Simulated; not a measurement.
# How the geometry moves the gap of Sb2S3 (Stibnite), part 2 of 2

How far does the choice of cell move the gap? The case is Sb2S3 (Stibnite).

PBE, HSE06 and G0W0, plane waves, PAW. Known limits of the many-body steps: not at the basis limit; no spin-orbit coupling; coarse k mesh.

So far. Step 4 (PBE at the relaxed cell): The gap is indirect, with the least direct gap 0.001 eV higher. Step 5 (HSE06 at the relaxed cell): The gap stands +0.45 eV against PBE.

## 6. G0W0 at the relaxed cell

Now the one-shot GW correction: screening in the RPA, then the self-energy of the levels asked for.

This step: G0W0 on PBE, plane waves, PAW.

input.yaml reads:

```yaml
crystal:
  lattice:
    - [11.1775086361, 0.0, 0.0]
    - [0.0, 3.8446149737, 0.0]
    - [0.0, 0.0, 10.9337208842]
  atoms:
    - { symbol: Sb, position: [0.4786911157, 0.25, 0.3263370021] }
    - { symbol: Sb, position: [0.0213088843, 0.75, 0.8263370021] }
    - { symbol: Sb, position: [0.9786911157, 0.25, 0.1736629979] }
    - { symbol: Sb, position: [0.5213088843, 0.75, 0.6736629979] }
    - { symbol: Sb, position: [0.3456750825, 0.75, 0.0343046072] }
    - { symbol: Sb, position: [0.1543249175, 0.25, 0.5343046072] }
    - { symbol: Sb, position: [0.8456750825, 0.75, 0.4656953928] }
    - { symbol: Sb, position: [0.6543249175, 0.25, 0.9656953928] }
    - { symbol: S, position: [0.2888367417, 0.25, 0.1936803317] }
    - { symbol: S, position: [0.2111632583, 0.75, 0.6936803317] }
    - { symbol: S, position: [0.7888367417, 0.25, 0.3063196683] }
    - { symbol: S, position: [0.7111632583, 0.75, 0.8063196683] }
    - { symbol: S, position: [0.5504296536, 0.75, 0.1267912156] }
    - { symbol: S, position: [0.9495703464, 0.25, 0.6267912156] }
    - { symbol: S, position: [0.0504296536, 0.75, 0.3732087844] }
    - { symbol: S, position: [0.4495703464, 0.25, 0.8732087844] }
    - { symbol: S, position: [0.3753314178, 0.75, 0.4414561785] }
    - { symbol: S, position: [0.1246685822, 0.25, 0.9414561785] }
    - { symbol: S, position: [0.8753314178, 0.75, 0.0585438215] }
    - { symbol: S, position: [0.6246685822, 0.25, 0.5585438215] }
kpoints:
  mp_grid: { grid: [2, 4, 2] }
hamiltonian:
  xc: pbe
scf:
  occupations: { method: fixed }
gw:
  n_empty_bands: 651
  ecut_chi: 72
  qp_bands: [v4, c4]
  qp_kpoints: band_edges
  screening: { model: contour_deformation }
```

Run with:

```console
$ dft run input.yaml --threads 3 --pin off --max-ram 92160MiB --backend cuda --events-out ev --progress --plain --runs-dir out --devices 1 --max-vram 13GiB
```

Numbers of over 12 decimals in the logs are rounded to 6 here.

The program printed:

```text
GPUs: using 1 of 1 available (devices: 1).
[...]
GPU FFT provider: cuFFT
GPU libraries: cuBLAS 13.8.2, cuFFT 12.4.0, cuSOLVER 12.3.4
Crystal: 20 atoms, lattice volume = 469.857 Å³
Basis set: ecut = 420 eV, 9217 PW (Γ)
Bands: 116, of which v1, the nominal top of the filled ones, is band 96 counted from 1 (95 counted from 0)
Symmetry: 8 space group operations
[...]
k-points: 12 of 16
[...]
0   100      9.6536   -10.0130    -3.5030   -13.8692  0.7664    10.0091    10.0068  root
[...]
11    97      9.7493    -9.4185    -3.4282   -13.1311  0.7671    10.0350    10.0337  root
    11    98      9.7493    -9.4185    -3.4282   -13.1311  0.7671    10.0350    10.0337  root
    11    99      9.7493    -9.4185    -3.4282   -13.1311  0.7671    10.0350    10.0337  root
    11   100      9.7493    -9.4185    -3.4282   -13.1311  0.7671    10.0350    10.0337  root
[key lines of the parts left out:]
SCF converged after 7 iterations
Free energy (F): -62705.566353 eV
Fermi energy:    7.770190 eV
```

The job ended after 1.8 min (1 × NVIDIA H100 80GB HBM3 (shared by 6 runs) with 3 threads of AMD EPYC 7R13 (Zen 3), shared host; peak memory 3.6 GiB).

Numbers from this step:

| Quantity | Value |
| --- | --- |
| bands summed | 747 |
| RPA ε∞ on this mesh (eigenvalues) | 10.64, 14.81, 15.41 |
| plane waves in the screening matrix | 653 |
| G0W0 gap on the mesh | 1.395 eV |
| k of the valence top | 0, 0, 0 |
| k of the conduction bottom | 0, 0, 0 |
| starting gap on the mesh | 1.222 eV |
| least direct G0W0 gap on the computed points | 1.395 eV |

The gap on the mesh goes from 1.22 eV to 1.40 eV, a correction of +0.17 eV. Between the two edge states, bare exchange in place of the xc potential would open the gap by 4.30 eV, and correlation takes back 4.13 eV.

## 7. G0W0 at the given cell

input.yaml reads:

```yaml
crystal:
  lattice:
    - [11.311, 0.0, 0.0]
    - [0.0, 3.8389, 0.0]
    - [0.0, 0.0, 11.223]
  atoms:
    - { symbol: Sb, position: [0.47061, 0.25, 0.32595] }
    - { symbol: Sb, position: [0.02939, 0.75, 0.82595] }
    - { symbol: Sb, position: [0.97061, 0.25, 0.17405] }
    - { symbol: Sb, position: [0.52939, 0.75, 0.67405] }
    - { symbol: Sb, position: [0.35059, 0.75, 0.03602] }
    - { symbol: Sb, position: [0.14941, 0.25, 0.53602] }
    - { symbol: Sb, position: [0.85059, 0.75, 0.46398] }
    - { symbol: Sb, position: [0.64941, 0.25, 0.96398] }
    - { symbol: S, position: [0.29214, 0.25, 0.19181] }
    - { symbol: S, position: [0.20786, 0.75, 0.69181] }
    - { symbol: S, position: [0.79214, 0.25, 0.30819] }
    - { symbol: S, position: [0.70786, 0.75, 0.80819] }
    - { symbol: S, position: [0.5498, 0.75, 0.123] }
    - { symbol: S, position: [0.9502, 0.25, 0.623] }
    - { symbol: S, position: [0.0498, 0.75, 0.377] }
    - { symbol: S, position: [0.4502, 0.25, 0.877] }
    - { symbol: S, position: [0.3751, 0.75, 0.4389] }
    - { symbol: S, position: [0.1249, 0.25, 0.9389] }
    - { symbol: S, position: [0.8751, 0.75, 0.0611] }
    - { symbol: S, position: [0.6249, 0.25, 0.5611] }
kpoints:
  mp_grid: { grid: [2, 4, 2] }
hamiltonian:
  xc: pbe
scf:
  occupations: { method: fixed }
gw:
  n_empty_bands: 676
  ecut_chi: 72
  qp_bands: [v4, c4]
  qp_kpoints: band_edges
  screening: { model: contour_deformation }
```

The program printed:

```text
GPUs: using 1 of 1 available (devices: 1).
[...]
GPU FFT provider: cuFFT
GPU libraries: cuBLAS 13.8.2, cuFFT 12.4.0, cuSOLVER 12.3.4
Crystal: 20 atoms, lattice volume = 487.323 Å³
Basis set: ecut = 420 eV, 9525 PW (Γ)
Bands: 116, of which v1, the nominal top of the filled ones, is band 96 counted from 1 (95 counted from 0)
Symmetry: 8 space group operations
[...]
k-points: 12 of 16
[...]
0   100      9.0274    -9.8915    -3.5008   -13.7675  0.7666     9.4052     9.4026  root
[...]
11    97      9.3136    -9.2608    -3.4536   -13.0219  0.7676     9.6225     9.6210  root
    11    98      9.3136    -9.2608    -3.4536   -13.0219  0.7676     9.6225     9.6210  root
    11    99      9.3136    -9.2608    -3.4536   -13.0219  0.7676     9.6225     9.6210  root
    11   100      9.3136    -9.2608    -3.4536   -13.0219  0.7676     9.6225     9.6210  root
[key lines of the parts left out:]
SCF converged after 7 iterations
Free energy (F): -62705.720585 eV
Fermi energy:    7.230893 eV
```

Elapsed: 1.7 min, on 1 × NVIDIA H100 80GB HBM3 (shared by 6 runs) with 3 threads; peak memory 3.6 GiB; 2.8 min of CPU time.

This step gave:

```yaml
bands_summed: 772
rpa_eps_infinity_on_this_mesh_eigenvalues: 8.727, 13.10, 13.40
plane_waves_in_the_screening_matrix: 693
g0w0_gap_on_the_mesh: 1.608 eV
k_of_the_valence_top: 0, 0, 0
k_of_the_conduction_bottom: 0, 0, -0.5
starting_gap_on_the_mesh: 1.310 eV
least_direct_g0w0_gap_on_the_computed_points: 1.639 eV
```

The gap on the mesh goes from 1.31 eV to 1.61 eV, a correction of +0.30 eV. Between the two edge states, bare exchange in place of the xc potential would open the gap by 4.62 eV, and correlation takes back 4.32 eV.

## 8. Together

G0W0 rows are gaps on the mesh, lowered by the amount that the mesh misses the start's edges, a rough step that assumes the same correction there.

```csv
level,given cell (eV),relaxed cell (eV),change (eV)
PBE,1.30,1.22,−0.08
HSE06,-,1.67,-
G0W0@PBE,1.60,1.39,−0.21
```

## 9. Summary of results

```yaml
volume_change: −3.6 %
pbe_given_cell: 1.30 eV
pbe_relaxed_cell: 1.22 eV
hse06_relaxed_cell: 1.67 eV
g0w0_pbe_relaxed_cell: 1.39 eV
g0w0_pbe_given_cell: 1.60 eV
known_limits: not at the basis limit; no spin-orbit coupling; coarse k mesh
```

Relaxation changes the volume by −3.6 % and the gap by −0.08 eV (PBE) and −0.21 eV (G0W0@PBE). Against experiment, by G0W0@PBE at the given cell: the gap of 1.60 eV lies −0.05 eV from the measured 1.65 eV (optical, 2019); the gap of 1.60 eV lies −0.10 eV from the measured 1.7 eV (optical, 2019); the gap of 1.60 eV lies −0.13 eV from the measured 1.73 eV (optical, 2021). An exciton line or allowed optical edge lies below the quasiparticle gap by the binding energy; a forbidden edge can push the onset above it. The calculation has static nuclei and no excitons; a measured gap holds zero-point and thermal motion, which mostly lowers it. Bands and cutoff are finite, so the gap is not at the basis limit. The miss can reach some tenths of an eV and take either sign; the mesh is an error of its own. The 2×4×2 mesh is coarse for this cell (its supercell is 15 Å along the shortest edge). The RPA ε∞ on it, from the PBE start, is 8.73, 13.10 and 13.40; such meshes misread the long-range screening, most where the gap is narrow. The many-body steps are scalar-relativistic: spin-orbit coupling is not in them.

[Paths, hosts, dates, memory and timing lines, banners, echoed tables and standing remarks are left out of the program output.]

[Logs are printed without paths, hosts, clocks, repeated set-up lines and the standing remarks that a program may print on its own settings, such as how far it seeks lower states.]

[Runs of the session that timed out or met a known fault of the program may be left out.]

[Cells called generated may have been cut or substituted from an entry of the Crystallography Open Database or the Materials Project.]

[Hosts, paths, dates, database ids (printed as entryN), source tags and the programs' standing remarks are cut or masked in the printed files.]
